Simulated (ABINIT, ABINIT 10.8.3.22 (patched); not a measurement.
## CsI (Pm-3m): one start, several treatments of the self-energy

Aim: compare treatments of exchange, screening and correlation for the gap of CsI (Pm-3m).

Program: ABINIT 10.8.3.22 (patched build). Level of theory: PBEsol and many-body steps on it, plane waves. Results are calculated unless marked as measured.

**1. The structure**

The structure is cubic, space group Pm-3m (No. 221). Conventional cell: a = 4.567 Å, b = 4.567 Å, c = 4.567 Å, α = 90.00°, β = 90.00°, γ = 90.00°. Cs has 8 I at 3.95 Å nearest. I has 8 Cs at 3.95 Å nearest. Farther neighbours and most contacts between anions are not listed.

The cell and positions come from the Crystallography Open Database and are kept as given unless a step says otherwise. Spin-orbit coupling is left out unless a step names it.

**2. Empty states on the mesh, 2×2×2 mesh, 85 bands**

This step: ABINIT 10.8.3.22 (patched build); DFT, PBEsol, plane waves, norm-conserving pseudopotentials.

The sums over transitions need many empty states on a uniform mesh; this step solves for them.

run.abi reads:

```
acell 3*1.0 Angstrom
rprim 
  4.566700000000 0.000000000000 0.000000000000
  0.000000000000 4.566700000000 0.000000000000
  0.000000000000 0.000000000000 4.566700000000
ntypat 2
znucl 55 53
natom 2
typat 1 2
xred 
  0.000000000000 0.000000000000 0.000000000000
  0.500000000000 0.500000000000 0.500000000000
pp_dirpath "pseudos"
pseudos "Cs.upf, I.upf"
ecut 31
ngkpt 2 2 2
nshiftk 1
shiftk 0 0 0
kptopt 1
chksymbreak 0
iscf -2
irdden 1
istwfk *1
nband 85
nbdbuf 6
tolwfr 1e-09
nstep 60
prtvol 0
indata_prefix "in"
outdata_prefix "out"
tmpdata_prefix "tmp"
```

Run with:

```bash
abinit run.abi > log
```

Numbers of over 12 decimals in the logs are rounded to 6 here.

Output:

```text
.Version 10.8.3.22 of ABINIT. v10.8.2 released Aug 2026.

 Symmetries : space group Pm -3 m (#221); Bravais cP (primitive cubic)
[... echo of the input left out ...]
== DATASET  1 ==================================================================
-   mpi_nproc: 1, omp_nthreads: -1 (-1 if OMP is not activated)

--- !DatasetInfo
iteration_state: {dtset: 1, }
dimensions: {natom: 2, nkpt: 4, mband: 85, nsppol: 1, nspinor: 1, nspden: 1, mpw: 5400, }
cutoff_energies: {ecut:  31.0, pawecutdg:  -1.0, }
[...]
1.32032    1.32032    1.32890    1.32890    1.32890    1.33451    1.35754    1.44643
   1.44643    1.47513    1.47513    1.47513    1.49192    1.49192    1.49192    1.49472
   1.49472    1.49472    1.49946    1.49946    1.49946
 prteigrs : prtvol=0 or 1, do not print more k-points.

== END DATASET(S) ==============================================================
================================================================================

 -outvars: echo values of variables after computation  --------
            nband          85
             nkpt           4
          spgroup         221
 [... the other variables as echoed above ...]

 Calculation completed.
```

It took 1.8 min on 1 MPI rank of Arm Neoverse N1, shared host; peak memory 0.09 GiB.

Numbers from this step:

```yaml
gap: 3.710 eV
k_of_the_valence_top: 0.5, 0.5, 0
k_of_the_conduction_bottom: 0, 0, 0
least_direct_gap: 3.798 eV
k_points_computed: 4
lowest_point_of_the_top_converged_band_above_the_valence_top: 39.27 eV
```

On this mesh the gap is 3.710 eV.

The density comes from a self-consistent run that is not shown.

**3. Screening, 2×2×2 mesh, 79 bands, screening to 122.5 eV**

The RPA dielectric matrix is built and inverted for each q.

This step: RPA screening on PBEsol, plane waves, norm-conserving pseudopotentials.

run.abi: that of step 2 with these lines changed.

```diff
@@ -20,10 +20,11 @@
 chksymbreak 0
-iscf -2
-irdden 1
 istwfk *1
-nband 85
-nbdbuf 6
-tolwfr 1e-09
-nstep 60
-prtvol 0
+occopt 1
+irdwfk 1
+optdriver 3
+nband 79
+ecuteps 4.5
+inclvkb 2
+awtr 1
+symchi 1
 indata_prefix "in"
```

Run with:

```bash
abinit run.abi > log
```

Output:

```text
.Version 10.8.3.22 of ABINIT. v10.8.2 released Aug 2026.

 Symmetries : space group Pm -3 m (#221); Bravais cP (primitive cubic)
[... echo of the input left out ...]
== DATASET  1 ==================================================================
-   mpi_nproc: 1, omp_nthreads: -1 (-1 if OMP is not activated)

--- !DatasetInfo
iteration_state: {dtset: 1, }
dimensions: {natom: 2, nkpt: 4, mband: 79, nsppol: 1, nspinor: 1, nspden: 1, mpw: 5400, }
cutoff_energies: {ecut:  31.0, pawecutdg:  -1.0, }
electrons: {nelect:   1.60000000E+01, charge:   0.00000000E+00, occopt:   1.00000000E+00, tsmear:   1.00000000E-02, }

 SCREENING: Calculation of the susceptibility and dielectric matrices

 Based on a program developped by R.W. Godby, V. Olevano, G. Onida, and L. Reining.
 Incorporated in ABINIT by V. Olevano, G.-M. Rignanese, and M. Torrent.
.Using double precision arithmetic ; gwpc =  8

[... cell and pseudopotentials left out ...]
--------------------------------------------------------------------------------

 ==== K-mesh for the wavefunctions ====
 Number of points in the irreducible wedge :     4
[... list of points left out ...]
 Together with 48 symmetry operations and time-reversal symmetry
 yields     8 points in the full Brillouin Zone.

 ==== Q-mesh for the screening function ====
 Number of points in the irreducible wedge :     4
[... list of points left out ...]
 Together with 48 symmetry operations and time-reversal symmetry
 yields     8 points in the full Brillouin Zone.

 setmesh: FFT mesh size selected  =    30x   30x   30
          total number of points  =        27000

 vcoul_init : cutoff-mode = AUXILIARY_FUNCTION
 q-points for optical limit:   1
     1)      0.000010    0.000020    0.000030

- screening: taking advantage of time-reversal symmetry
- Maximum band index for partially occupied states nbvw = 8
- Remaining bands to be divided among processors   nbcw = 71
- Number of bands treated by each node ~71

 Number of electrons calculated from density =   16.0000; Expected =   16.0000
 average of density, n =  0.024895
 r_s =    2.1245
 omega_plasma =   15.2200 [eV]

 calculating chi0 at frequencies [eV] :
  1    0.000000E+00    0.000000E+00
  2    0.000000E+00    1.521996E+01

--------------------------------------------------------------------------------
  q-point number  1        q = ( 0.000000, 0.000000, 0.000000) [r.l.u.]
--------------------------------------------------------------------------------
[... chi0 elements left out ...]
 For q-point:  0.000010 0.000020 0.000030
  dielectric constant =   4.0182
  dielectric constant without local fields =   4.8207

  Average fulfillment of the sum rule on Im[epsilon] for q-point    1 :     80.49  [%]
[... wings left out ...]
  q-point number  2        q = ( 0.500000, 0.000000, 0.000000) [r.l.u.]
--------------------------------------------------------------------------------
[... chi0 elements left out ...]
  Average fulfillment of the sum rule on Im[epsilon] for q-point    2 :     91.25  [%]

 [... 2 further q-points ...]
```

Run time: 22 s. Hardware: 1 MPI rank; peak memory 0.25 GiB.

Numbers from this step:

```yaml
eps_infinity_with_local_fields_on_this_mesh_along_the_program_s_q_direction: 4.018
the_same_without_local_fields: 4.821
plasma_frequency: 15.22 eV
plane_waves_in_the_screening_matrix: 257
```

Local fields lower ε∞ by 17 %. On a Γ-centred mesh this coarse the value itself is usually too large, while a short band sum pulls it down.

**4. G0W0, Godby-Needs plasmon pole**

The self-energy is evaluated for the states that the input lists, and the levels follow from it, in one-shot runs by the linearised quasiparticle equation.

This step: G0W0 on PBEsol, plane waves, norm-conserving pseudopotentials.

run.abi: that of step 3 with these lines changed.

```diff
@@ -23,8 +23,17 @@
 irdwfk 1
-optdriver 3
+optdriver 4
 nband 79
+gwcalctyp 0
+ecutsigx 31
+symsigma 1
+nkptgw 2
+kptgw 
+  0.5000000000 0.5000000000 0.0000000000
+  0.0000000000 0.0000000000 0.0000000000
+bdgw 
+  6 10
+  6 11
 ecuteps 4.5
-inclvkb 2
-awtr 1
-symchi 1
+irdscr 1
+ppmodel 1
 indata_prefix "in"
```

Run with:

```bash
abinit run.abi > log
```

Output:

```text
.Version 10.8.3.22 of ABINIT. v10.8.2 released Aug 2026.

 Symmetries : space group Pm -3 m (#221); Bravais cP (primitive cubic)
[... echo of the input left out ...]
== DATASET  1 ==================================================================
-   mpi_nproc: 1, omp_nthreads: -1 (-1 if OMP is not activated)

--- !DatasetInfo
iteration_state: {dtset: 1, }
dimensions: {natom: 2, nkpt: 4, mband: 79, nsppol: 1, nspinor: 1, nspden: 1, mpw: 5400, }
cutoff_energies: {ecut:  31.0, pawecutdg:  -1.0, }
electrons: {nelect:   1.60000000E+01, charge:   0.00000000E+00, occopt:   1.00000000E+00, tsmear:   1.00000000E-02, }

 SIGMA: Calculation of the GW corrections

 Based on a program developped by R.W. Godby, V. Olevano, G. Onida, and L. Reining.
 Incorporated in ABINIT by V. Olevano, G.-M. Rignanese, and M. Torrent.
.Using double precision arithmetic ; gwpc =  8

[... cell and pseudopotentials left out ...]
--------------------------------------------------------------------------------

 ==== K-mesh for the wavefunctions ====
 Number of points in the irreducible wedge :     4
[... list of points left out ...]
 Together with 48 symmetry operations and time-reversal symmetry
 yields     8 points in the full Brillouin Zone.

 ==== Q-mesh for screening function ====
 Number of points in the irreducible wedge :     4
[... list of points left out ...]
 Together with 48 symmetry operations and time-reversal symmetry
 yields     8 points in the full Brillouin Zone.

 vcoul_init : cutoff-mode = AUXILIARY_FUNCTION
 q-points for optical limit:   1
     1)      0.000010    0.000020    0.000030
 setmesh: FFT mesh size selected  =    45x   45x   45
          total number of points  =        91125

 Number of electrons calculated from density =   16.0000; Expected =   16.0000
 average of density, n =  0.024895
 r_s =    2.1245
 omega_plasma =   15.2200 [eV]

 === KS Band Gaps ===
  >>>> For spin  1
   Minimum direct gap =   3.7975 [eV], located at k-point      :   0.0000  0.0000  0.0000
   Fundamental gap    =   3.7097 [eV], Top of valence bands at :   0.5000  0.5000  0.0000
                                       Bottom of conduction at :   0.0000  0.0000  0.0000
 SIGMA fundamental parameters:
 PLASMON POLE MODEL  1
 number of plane-waves for SigmaX                 5257
 number of plane-waves for SigmaC and W            257
 number of plane-waves for wavefunctions          5257
 number of bands                                    79
 number of independent spin polarizations            1
 number of spinorial components                      1
 number of k-points in IBZ                           4
 number of q-points in IBZ                           4
 number of symmetry operations                      48
 number of k-points in BZ                            8
 number of q-points in BZ                            8
 number of frequencies for dSigma/dE                 9
 frequency step for dSigma/dE [eV]                0.25
 number of omega for Sigma on real axis              0
 max omega for Sigma on real axis  [eV]           0.00
 zcut for avoiding poles [eV]                     0.10

 EPSILON^-1 parameters (SCR file):
 dimension of the eps^-1 matrix on file            257
 dimension of the eps^-1 matrix used               257
 number of plane-waves for wavefunctions          5257
 number of bands                                    79
 number of q-points in IBZ                           4
 number of frequencies                               2
 number of real frequencies                          1
 number of imag frequencies                          1

 matrix elements of self-energy operator (all in [eV])

 Perturbative Calculation

--- !SelfEnergy_ee
iteration_state: {dtset: 1, }
kpoint     : [   0.500,    0.500,    0.000, ]
spin       : 1
KS_gap     :    4.142
QP_gap     :    5.777
Delta_QP_KS:    1.635
data: !SigmaeeData |
     Band     E0 <VxcDFT>   SigX SigC(E0)      Z dSigC/dE  Sig(E)    E-E0       E
        6   0.460 -10.635 -13.706   1.872   0.799  -0.251 -11.593  -0.959  -0.499
        7   0.460 -10.635 -13.706   1.872   0.799  -0.251 -11.593  -0.959  -0.499
        8   1.330 -11.101 -14.125   1.920   0.801  -0.248 -11.986  -0.885   0.445
        9   5.471  -6.991  -3.003  -3.090   0.835  -0.197  -6.241   0.750   6.221
       10   6.156  -7.576  -3.386  -3.095   0.834  -0.199  -6.663   0.913   7.069

--- !SelfEnergy_ee
iteration_state: {dtset: 1, }
kpoint     : [   0.000,    0.000,    0.000, ]
spin       : 1
KS_gap     :    3.798
QP_gap     :    5.488
Delta_QP_KS:    1.691
data: !SigmaeeData |
     Band     E0 <VxcDFT>   SigX SigC(E0)      Z dSigC/dE  Sig(E)    E-E0       E
        6   1.242 -11.089 -14.096   1.897   0.801  -0.248 -11.979  -0.890   0.352
        7   1.242 -11.089 -14.096   1.897   0.801  -0.248 -11.979  -0.890   0.352
        8   1.242 -11.089 -14.096   1.897   0.801  -0.248 -11.979  -0.890   0.352
        9   5.039  -7.032  -2.901  -3.175   0.838  -0.194  -6.231   0.801   5.840
       10   5.427  -7.014  -3.031  -3.061   0.834  -0.199  -6.245   0.769   6.196
       11   5.427  -7.014  -3.031  -3.061   0.834  -0.199  -6.245   0.769   6.196

== END DATASET(S) ==============================================================
================================================================================

 -outvars: echo values of variables after computation  --------
           etotal      0.0000000000E+00
            nband          79
             nkpt           4
          spgroup         221
 [... the other variables as echoed above ...]

 Calculation completed.
```

Wall time 28 s (1 MPI rank); peak memory 0.26 GiB.

This step gave:

* G0W0 gap on the points computed: 5.395 eV
* starting gap on the mesh: 3.710 eV
* k of the valence top: 0.5, 0.5, 0
* k of the conduction bottom: 0, 0, 0
* Z at the valence top: 0.801
* Z at the conduction bottom: 0.838
* least direct G0W0 gap on the computed points: 5.488 eV

The gap on the mesh goes from 3.71 eV to 5.39 eV, a correction of +1.69 eV.

**5. G0W0, Hybertsen-Louie plasmon pole**

run.abi: that of step 4 with these lines changed.

```diff
@@ -37,3 +37,3 @@
 irdscr 1
-ppmodel 1
+ppmodel 2
 indata_prefix "in"
```

Run with:

```bash
abinit run.abi > log
```

Output:

```text
.Version 10.8.3.22 of ABINIT. v10.8.2 released Aug 2026.

 Symmetries : space group Pm -3 m (#221); Bravais cP (primitive cubic)
[... echo of the input left out ...]
== DATASET  1 ==================================================================
-   mpi_nproc: 1, omp_nthreads: -1 (-1 if OMP is not activated)

--- !DatasetInfo
iteration_state: {dtset: 1, }
dimensions: {natom: 2, nkpt: 4, mband: 79, nsppol: 1, nspinor: 1, nspden: 1, mpw: 5400, }
cutoff_energies: {ecut:  31.0, pawecutdg:  -1.0, }
electrons: {nelect:   1.60000000E+01, charge:   0.00000000E+00, occopt:   1.00000000E+00, tsmear:   1.00000000E-02, }

 SIGMA: Calculation of the GW corrections

 Based on a program developped by R.W. Godby, V. Olevano, G. Onida, and L. Reining.
 Incorporated in ABINIT by V. Olevano, G.-M. Rignanese, and M. Torrent.
.Using double precision arithmetic ; gwpc =  8

[... cell and pseudopotentials left out ...]
--------------------------------------------------------------------------------

 ==== K-mesh for the wavefunctions ====
 Number of points in the irreducible wedge :     4
[... list of points left out ...]
 Together with 48 symmetry operations and time-reversal symmetry
 yields     8 points in the full Brillouin Zone.

 ==== Q-mesh for screening function ====
 Number of points in the irreducible wedge :     4
[... list of points left out ...]
 Together with 48 symmetry operations and time-reversal symmetry
 yields     8 points in the full Brillouin Zone.

 vcoul_init : cutoff-mode = AUXILIARY_FUNCTION
 q-points for optical limit:   1
     1)      0.000010    0.000020    0.000030
 setmesh: FFT mesh size selected  =    45x   45x   45
          total number of points  =        91125

 Number of electrons calculated from density =   16.0000; Expected =   16.0000
[...]
number of omega for Sigma on real axis              0
 max omega for Sigma on real axis  [eV]           0.00
 zcut for avoiding poles [eV]                     0.10

 EPSILON^-1 parameters (SCR file):
 dimension of the eps^-1 matrix on file            257
 dimension of the eps^-1 matrix used               257
 number of plane-waves for wavefunctions          5257
 number of bands                                    79
 number of q-points in IBZ                           4
 number of frequencies                               2
 number of real frequencies                          1
 number of imag frequencies                          1

 matrix elements of self-energy operator (all in [eV])

 Perturbative Calculation

--- !SelfEnergy_ee
iteration_state: {dtset: 1, }
kpoint     : [   0.500,    0.500,    0.000, ]
spin       : 1
KS_gap     :    4.142
QP_gap     :    5.834
Delta_QP_KS:    1.692
data: !SigmaeeData |
     Band     E0 <VxcDFT>   SigX SigC(E0)      Z dSigC/dE  Sig(E)    E-E0       E
        6   0.460 -10.635 -13.706   1.679   0.836  -0.197 -11.797  -1.163  -0.703
        7   0.460 -10.635 -13.706   1.679   0.836  -0.197 -11.797  -1.163  -0.703
        8   1.330 -11.101 -14.125   1.744   0.834  -0.199 -12.169  -1.068   0.262
[...]
--- !SelfEnergy_ee
iteration_state: {dtset: 1, }
kpoint     : [   0.000,    0.000,    0.000, ]
spin       : 1
KS_gap     :    3.798
QP_gap     :    5.558
Delta_QP_KS:    1.760
data: !SigmaeeData |
     Band     E0 <VxcDFT>   SigX SigC(E0)      Z dSigC/dE  Sig(E)    E-E0       E
[...]
10   5.427  -7.014  -3.031  -3.217   0.851  -0.176  -6.362   0.652   6.079
       11   5.427  -7.014  -3.031  -3.217   0.851  -0.176  -6.362   0.652   6.079

== END DATASET(S) ==============================================================
================================================================================

 -outvars: echo values of variables after computation  --------
           etotal      0.0000000000E+00
            nband          79
             nkpt           4
          spgroup         221
 [... the other variables as echoed above ...]

 Calculation completed.
```

The job ended after 28 s (1 MPI rank; peak memory 0.26 GiB).

This step gave:

```
G0W0 gap on the points computed              : 5.466 eV
starting gap on the mesh                     : 3.710 eV
k of the valence top                         : 0.5, 0.5, 0
k of the conduction bottom                   : 0, 0, 0
Z at the valence top                         : 0.834
Z at the conduction bottom                   : 0.853
least direct G0W0 gap on the computed points : 5.557 eV
```

Against G0W0 in ABINIT (2×2×2 mesh, 79 bands, screening to 122.5 eV, Godby-Needs plasmon pole), the gap moves by +0.071 eV.

**6. G0W0, von der Linden-Horsch plasmon pole**

run.abi: that of step 5 with these lines changed.

```diff
@@ -37,3 +37,3 @@
 irdscr 1
-ppmodel 2
+ppmodel 3
 indata_prefix "in"
```

Run with:

```bash
abinit run.abi > log
```

Output:

```text
.Version 10.8.3.22 of ABINIT. v10.8.2 released Aug 2026.

 Symmetries : space group Pm -3 m (#221); Bravais cP (primitive cubic)
[... echo of the input left out ...]
== DATASET  1 ==================================================================
-   mpi_nproc: 1, omp_nthreads: -1 (-1 if OMP is not activated)

--- !DatasetInfo
iteration_state: {dtset: 1, }
dimensions: {natom: 2, nkpt: 4, mband: 79, nsppol: 1, nspinor: 1, nspden: 1, mpw: 5400, }
cutoff_energies: {ecut:  31.0, pawecutdg:  -1.0, }
[...]
Band     E0 <VxcDFT>   SigX SigC(E0)      Z dSigC/dE  Sig(E)    E-E0       E
[...]
10   5.427  -7.014  -3.031  -3.277   0.861  -0.161  -6.405   0.609   6.036
       11   5.427  -7.014  -3.031  -3.277   0.861  -0.161  -6.405   0.609   6.036

== END DATASET(S) ==============================================================
================================================================================

 -outvars: echo values of variables after computation  --------
           etotal      0.0000000000E+00
            nband          79
             nkpt           4
          spgroup         221
 [... the other variables as echoed above ...]

 Calculation completed.
```

Elapsed: 12 s, on 1 MPI rank; peak memory 0.26 GiB.

Numbers from this step:

| Property | Result |
| --- | --- |
| G0W0 gap on the points computed | 5.458 eV |
| starting gap on the mesh | 3.710 eV |
| k of the valence top | 0.5, 0.5, 0 |
| k of the conduction bottom | 0, 0, 0 |
| least direct G0W0 gap on the computed points | 5.553 eV |

Against G0W0 in ABINIT (2×2×2 mesh, 79 bands, screening to 122.5 eV, Godby-Needs plasmon pole), the gap moves by +0.063 eV.

[end of part 1 of 2]

[Paths, hosts, dates, memory and timing lines, banners, echoed tables and standing remarks are left out of the program output.]

[Logs are printed without paths, hosts, clocks, repeated set-up lines and the standing remarks that a program may print on its own settings, such as how far it seeks lower states.]

[Runs of the session that timed out or met a known fault of the program may be left out.]

[Hosts, paths, dates, database ids (printed as entryN), source tags and the programs' standing remarks are cut or masked in the printed files.]

[G0W0 gaps are taken among the corrected bands and points alone; a level outside them can change the order at an edge.]

[Where the unnamed code stands beside ABINIT at settings called matched, ABINIT's density can come from a denser mesh and the files from another edition; pairs whose starting gaps differed by over 0.03 eV were left out, so agreement reads better than it is.]
